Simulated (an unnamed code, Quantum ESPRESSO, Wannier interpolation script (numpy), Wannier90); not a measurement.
# MnRh: intrinsic Hall effects, part 2 of 2

How large a transverse current does the Berry curvature of MnRh drive, and how does it follow the filling?

Quantum ESPRESSO and Wannier90; PBE, plane waves, spinors with spin–orbit coupling; Wannier interpolation.

So far. Step 2 (Self-consistent run): The run ends ferromagnetic, in the typed pattern.

### 7. Hall conductivity by postw90

Level of this step: PBE plane-wave DFT on spinors with spin-orbit coupling, PseudoDojo norm-conserving fully relativistic potentials; Wannier interpolation, rigid bands, intrinsic parts; majority spin along the axis (Wannier90).

postw90 sums the same curvature point by point at zero temperature, here on a coarse mesh as a check of size and sign.

w.win

```
(the same file with)
berry = true
berry_task = ahc
berry_kmesh = 15 15 15
berry_curv_adpt_kmesh = 3
berry_curv_adpt_kmesh_thresh = 50
fermi_energy_min = 17.3906
fermi_energy_max = 19.3906
fermi_energy_step = 0.1
```

Started as:

```sh
$ OMP_NUM_THREADS=1 mpirun -n 2 postw90.x w > ahc.out
```

The log of the run:

```text
[excerpt: banners, tables of k-points and intermediate centres left out]
                                    SYSTEM
                                    ------
                              Lattice Vectors (Ang)
                    a_1     3.044000   0.000000   0.000000
                    a_2     0.000000   3.044000   0.000000
                    a_3     0.000000   0.000000   3.044000
                   Unit Cell Volume:      28.20551  (Ang^3)
                        Reciprocal-Space Vectors (Ang^-1)
                    b_1     2.064121   0.000000   0.000000
                    b_2     0.000000   2.064121   0.000000
                    b_3     0.000000   0.000000   2.064121
 *----------------------------------------------------------------------------*
 |   Site       Fractional Coordinate          Cartesian Coordinate (Ang)     |
 +----------------------------------------------------------------------------+
 | mn   1   0.00000   0.00000   0.00000   |    0.00000   0.00000   0.00000    |
 | rh   1   0.50000   0.50000   0.50000   |    1.52200   1.52200   1.52200    |
 *----------------------------------------------------------------------------*
 *-------------------------------- POSTW90 -----------------------------------*
 |  Number of Wannier Functions               :                36             |
 |  Number of electrons per state             :                 1             |
 |  Scissor shift applied to conduction bands :             0.000             |
 |  Number of valence bands                   :       not defined             |
 |  Fermi energy     :      21 steps from   17.391 to   19.391 eV             |
 |  Output verbosity (1=low, 5=high)          :                 1             |
 |  Timing Level (1=low, 5=high)              :                 1             |
[... cut ...]
 ==========   -12.8550    -9.7524  -471.1374
 Fermi energy (ev):   18.3906
  Points triggering refinement:   40( 1.19%)
 AHC (S/cm)       x          y          z
 ==========    -3.5359    -0.0892  -628.7629
 Fermi energy (ev):   18.4906
  Points triggering refinement:   42( 1.24%)
 AHC (S/cm)       x          y          z
 ==========    -1.8499     0.1662  -329.9036
 Fermi energy (ev):   18.5906
  Points triggering refinement:   44( 1.30%)
 AHC (S/cm)       x          y          z
 ==========     0.6601   -14.1221  -353.3648
 Fermi energy (ev):   18.6906
  Points triggering refinement:   12( 0.36%)
 AHC (S/cm)       x          y          z
 ==========    -7.2569     6.3408  -606.5961
 Fermi energy (ev):   18.7906
  Points triggering refinement:   16( 0.47%)
 AHC (S/cm)       x          y          z
 ==========     0.3543     0.4451  -174.6478
 Fermi energy (ev):   18.8906
  Points triggering refinement:   12( 0.36%)
 AHC (S/cm)       x          y          z
 ==========     0.6777     0.8603  -174.6212
 Fermi energy (ev):   18.9906
  Points triggering refinement:    8( 0.24%)
 AHC (S/cm)       x          y          z
 ==========  -359.1216  -195.8653   362.2985
 Fermi energy (ev):   19.0906
  Points triggering refinement:    8( 0.24%)
 AHC (S/cm)       x          y          z
 ==========    -1.3564     0.1047  -265.2483
 Fermi energy (ev):   19.1906
  Points triggering refinement:    8( 0.24%)
 AHC (S/cm)       x          y          z
 ==========    -0.5935    -0.3735  -293.5721
 Fermi energy (ev):   19.2906
  Points triggering refinement:   11( 0.33%)
 AHC (S/cm)       x          y          z
 ==========    20.8142     0.2190  -353.0355
 Fermi energy (ev):   19.3906
  Points triggering refinement:    3( 0.09%)
 AHC (S/cm)       x          y          z
 ==========    26.7035    -0.6495  -149.3123
 *===========================================================================*
 *===========================================================================*
 All done: postw90 exiting
```

T = 0 K, mesh [15, 15, 15]. Table of anomalous Hall conductivity by shift of the Fermi energy, zero at the Fermi energy typed for the model:

| shift of the Fermi energy (eV) | yz (S/cm) | zx (S/cm) | xy (S/cm) |
| --- | --- | --- | --- |
| -1.000 | 35.6 | 39.6 | 10.3 |
| -0.900 | -19.1 | -88.2 | -935 |
| -0.800 | -67.2 | -365 | -1065 |
| -0.700 | -18.2 | -17.7 | -466 |
| -0.600 | -0.9 | 0.9 | -181 |
| -0.500 | 18.1 | 14.4 | -261 |
| -0.400 | -0.4 | -5.4 | -212 |
| -0.300 | -4.8 | 1.5 | -168 |
| -0.200 | -1.5 | 24.5 | -92.8 |
| -0.100 | -12.9 | -9.8 | -471 |
| 0.000 | -3.5 | -0.1 | -629 |
| 0.100 | -1.8 | 0.2 | -330 |
| 0.200 | 0.7 | -14.1 | -353 |
| 0.300 | -7.3 | 6.3 | -607 |
| 0.400 | 0.4 | 0.4 | -175 |
| 0.500 | 0.7 | 0.9 | -175 |
| 0.600 | -359 | -196 | 362 |
| 0.700 | -1.4 | 0.1 | -265 |
| 0.800 | -0.6 | -0.4 | -294 |
| 0.900 | 20.8 | 0.2 | -353 |
| 1.000 | 26.7 | -0.6 | -149 |

The scan is centred on the Fermi energy typed for the model. At zero temperature and on this coarse mesh it is a rough check.

### 8. Berry-phase sums

The Berry curvature peaks sharply where spin–orbit coupling splits states near the Fermi energy, so the sum is repeated on finer meshes, and a temperature smooths the occupation step.

A script takes Wannier90's subspace and gauge as they are, with no iterations of its own, and reads the exact spin matrices. Pairs of states closer than 0.02 eV are damped in the spin and orbital sums (the key broadening serves the optics alone). Meshes are rounded to multiples of the Wannier mesh, and the results are averaged over the point group, which imposes its zeros and equalities. The key l_leaves_out drops the listed p shells from the orbital operator. Vectors are given as (σ_yz, σ_zx, σ_xy). The axis is that of the majority spin, which the programs print as a positive magnetization (up less down electrons); the magnetic moment of electrons points against their spin, so papers that count along it give the other sign.

berry.in

```
seed = w
model = wannier90
reduce_mesh = true
fermi_energy = 18.39061
temperature = 300
threads = 2
electrons = 16
moments = -0.000 -0.000 3.522  -0.000 -0.000 0.464
meshes = 20 20 20  40 40 40  60 60 60
outer_window = 10.47 64.64
frozen_window = 10.47 21.39
l_leaves_out = 2 5  # p shells of the metals
broadening = 0.1
plane = -0.0 -0.5 -0.5  0 1 0  0 0 1
plane_points = 61
node_window = 0.2
node_mesh = 14
```

Started as:

```sh
$ python berry.py berry.in
```

The log of the run:

```text
Wannier interpolation of Berry-phase quantities

 bands 74, functions 36, k-points 125 (5 5 5), neighbours 6
 states in the outer window: 68 to 73; frozen: 20 to 23
 subspace: Omega_I = 24.2379 A^2 [...]; least singular value of the projections 1.69e-01; [...]; share on the trial orbitals 0.9896
 total spread 29.2664 A^2
   n      centre (A)                     spread (A^2)
   1   -0.0236    0.6212   -0.0327     0.8591
   2   -0.6713   -0.0056    0.0066     0.8792
   3   -0.0086    0.0218    0.6331     0.8671
   4   -0.0054   -0.0022   -0.6723     0.8798
   5    0.6319    0.0122   -0.0014     0.8646
   6    0.6717    0.0020   -0.0032     0.8794
[...]
sums are averaged over 16 operations of the point group (8 with time reversal)
 Fermi level of the model for 16 electrons at 300 K: 18.4493 eV (+59 meV from the typed one)
 model ready after 10 s

 anomalous Hall conductivity at the Fermi level (S/cm)
   mesh            T = 0: yz          zx          xy    |  T: yz          zx          xy       seconds   points summed
   20   20   20          0.0         0.0      -614.6  |         0.0         0.0      -464.5      10.4      8000
   40   40   40          0.0         0.0      -854.4  |         0.0         0.0      -639.3      12.2      9375
   60   60   60          0.0         0.0      -624.4  |         0.0         0.0      -569.6      31.2     24500
 mesh 20 20 20: spin Hall z:xy x:yz y:zx     265.4     611.2     366.7; orbital    1990.7    1979.5    1954.2; Nernst   0.000   0.000   0.406
 mesh 40 40 40: spin Hall z:xy x:yz y:zx     392.6     592.3     552.8; orbital    2048.9    2018.1    1980.1; Nernst   0.000   0.000   0.459
 mesh 60 60 60: spin Hall z:xy x:yz y:zx     364.7     579.0     507.2; orbital    2021.5    1991.8    1957.3; Nernst   0.000   0.000  -0.104
 largest part removed by the averaging on the shifted mesh 20 20 20 (noise of model and mesh): ahc 37, shc 111, ohc 65

 at the Fermi level, T = 300 K: states below 15.999, density of states 1.593 /eV a cell
 anomalous Nernst conductivity yz zx xy (A/(m K)):     0.000     0.000    -0.104
 plasma energies xx yy zz (eV):    5.654    5.654    5.630
 spin moment of the model (muB):    0.000    0.000    4.108
 orbital moment about the atoms (muB):   0.0000   0.0000   0.0357
 spin Hall conductivity ((hbar/e) S/cm); rows current, columns field
   x         0.0        0.0        0.0
             0.0        0.0      579.0
             0.0     -507.2        0.0
   y         0.0        0.0     -579.0
             0.0        0.0        0.0
           507.2        0.0        0.0
   z         0.0      364.7        0.0
          -364.7        0.0        0.0
             0.0        0.0        0.0
 orbital (atom-centred) Hall conductivity ((hbar/e) S/cm); rows current, columns field
   x         0.0        0.0        0.0
             0.0        0.0     1991.8
             0.0    -1957.3        0.0
   y         0.0        0.0    -1991.8
             0.0        0.0        0.0
          1957.3        0.0        0.0
   z         0.0     2021.5        0.0
         -2021.5        0.0        0.0
             0.0        0.0        0.0
[...]
curvature map on 61 x 61 points: largest |Omega| x y z (A^2)        1.8    10868.7     4516.3

 touching points of neighbouring bands within 0.2 eV: 16 found (23 s; the search isn't exhaustive)
    k (fractional)              lower band  E-EF (eV)  Chern number
  -0.4995  -0.2283   0.4970       15      -0.070 line or unresolved
   0.0004   0.4589   0.3872       14       0.132 line or unresolved
   0.4579  -0.0006   0.3865       14       0.118 line or unresolved
   0.3725   0.0006   0.4351       14      -0.199       -1
   0.1658  -0.1649   0.3693       16      -0.158 line or unresolved
  -0.1642   0.1685   0.3676       16      -0.159 line or unresolved
   0.1657   0.1648  -0.3694       16      -0.158 line or unresolved
   0.1689  -0.1639  -0.3674       16      -0.159 line or unresolved
  -0.1644  -0.1663   0.3693       16      -0.158 line or unresolved
  -0.1649   0.1659  -0.3692       16      -0.158 line or unresolved
  -0.1690  -0.1640  -0.3674       16      -0.159 line or unresolved
  -0.0293   0.5000  -0.4789       13       0.180       -1
   0.5000  -0.0293  -0.4786       13       0.181       -1
   0.4645  -0.2421  -0.0001       16       0.058 line or unresolved
  -0.1898   0.4531   0.0000       16      -0.135 line or unresolved
   0.3005   0.4447   0.0000       15      -0.084 line or unresolved

 done after 95 s
```

Elapsed: 95 s, on 2 threads; peak memory 0.62 GiB; 2.6 min of CPU time.

The model could not be held against a path, so its sums are not taken as properties.

This step gave:

| Item | Value |
| --- | --- |
| least singular value of the projections | 0.1695 |

### 9. Spin Hall conductivity by postw90

postw90 gives one component by its own formula, as a check of size and sign.

w.win

```
(the same file with)
berry = true
berry_task = shc
shc_method = qiao
berry_kmesh = 15 15 15
shc_alpha = 1
shc_beta = 2
shc_gamma = 3
kubo_adpt_smr = false
kubo_smr_fixed_en_width = 0.1
fermi_energy_min = 17.3906
fermi_energy_max = 19.3906
fermi_energy_step = 0.1
```

Started as:

```sh
$ OMP_NUM_THREADS=1 mpirun -n 2 postw90.x w > shc.out
```

The log of the run:

```text
[excerpt: banners, tables of k-points and intermediate centres left out]
                                    SYSTEM
                                    ------
                              Lattice Vectors (Ang)
                    a_1     3.044000   0.000000   0.000000
                    a_2     0.000000   3.044000   0.000000
                    a_3     0.000000   0.000000   3.044000
                   Unit Cell Volume:      28.20551  (Ang^3)
                        Reciprocal-Space Vectors (Ang^-1)
                    b_1     2.064121   0.000000   0.000000
                    b_2     0.000000   2.064121   0.000000
                    b_3     0.000000   0.000000   2.064121
 *----------------------------------------------------------------------------*
 |   Site       Fractional Coordinate          Cartesian Coordinate (Ang)     |
 +----------------------------------------------------------------------------+
 | mn   1   0.00000   0.00000   0.00000   |    0.00000   0.00000   0.00000    |
 | rh   1   0.50000   0.50000   0.50000   |    1.52200   1.52200   1.52200    |
 *----------------------------------------------------------------------------*
 *-------------------------------- POSTW90 -----------------------------------*
 |  Number of Wannier Functions               :                36             |
 |  Number of electrons per state             :                 1             |
 |  Scissor shift applied to conduction bands :             0.000             |
 |  Number of valence bands                   :       not defined             |
 |  Fermi energy     :      21 steps from   17.391 to   19.391 eV             |
 |  Output verbosity (1=low, 5=high)          :                 1             |
 |  Timing Level (1=low, 5=high)              :                 1             |
[... cut ...]
 +----------------------------------------------------------------------------+
 | Completeness relation is fully satisfied [Eq. (B1), PRB 56, 12847 (1997)]  |
 +----------------------------------------------------------------------------+
 |                  b_k Vectors (Ang^-1) and Weights (Ang^2)                  |
 |                  ----------------------------------------                  |
 |            No.         b_k(x)      b_k(y)      b_k(z)        w_b           |
 |            ---        --------------------------------     --------        |
 +----------------------------------------------------------------------------+
 |                           b_k Directions (Ang^-1)                          |
 |                           -----------------------                          |
 |            No.           x           y           z                         |
 |            ---        --------------------------------                     |
 +----------------------------------------------------------------------------+
 Reading restart information from file w.chk :
 written on   at 19:47:22 ... done
 Reading overlaps from w.mmn in get_AA_R
 Reading spin matrices from w.spn in get_SS_R : Created
 Reading spin matrices from w.spn in get_SHC_R : Created
 Reading overlaps from w.mmn in get_SHC_R
 Properties calculated in module  b e r r y
   * Spin Hall Conductivity
     Qiao's SHC (Phys.Rev.B 98.214402)
     Fermi energy scan
 Calculation started
   k-points       wall      diff
 Interpolation grid: 15 15 15
 Using fixed smearing
       fixed smearing width    0.100 eV
 Output data files related to Spin Hall conductivity:
   * w-shc-fermiscan.dat
 All done: postw90 exiting
```

T = 0 K, mesh [15, 15, 15]. Spin Hall conductivity, z:xy against shift of the Fermi energy, zero at the Fermi energy typed for the model:

| shift of the Fermi energy (eV) | spin Hall conductivity, z:xy ((hbar/e) S/cm) |
| --- | --- |
| -1.000 | 356 |
| -0.900 | 689 |
| -0.800 | 616 |
| -0.700 | 285 |
| -0.600 | 152 |
| -0.500 | 177 |
| -0.400 | 261 |
| -0.300 | 86.6 |
| -0.200 | 199 |
| -0.100 | 215 |
| 0.000 | 552 |
| 0.100 | 261 |
| 0.200 | 523 |
| 0.300 | 834 |
| 0.400 | 647 |
| 0.500 | 225 |
| 0.600 | 84.8 |
| 0.700 | 82.3 |
| 0.800 | 4.9 |
| 0.900 | 20.6 |
| 1.000 | 121 |

The scan is centred on the Fermi energy typed for the model. At zero temperature and on this coarse mesh it is a rough check.

### 10. Results

```
Hall conductivities : none obtained
```

In words: No Hall value is taken from this chain: the model could not be checked on a path, as told above.

[Logs and program files are shortened in this print: banners, set-up blocks, solver, clock and traceback lines can be left out without a mark of their own.]

[Logs are printed without paths, hosts, clocks, repeated set-up lines and the standing remarks that a program may print on its own settings, such as how far it seeks lower states.]

[Hosts, paths, dates, database ids (printed as entryN), source tags and the programs' standing remarks are cut or masked in the printed files.]

[Where a cell is said to come from a database of computed structures, the database is the Materials Project.]

[Lattice constants of own cells that a recipe calls measured were typed without a cited source.]

[This study's Quantum ESPRESSO runs used version 7.5.]
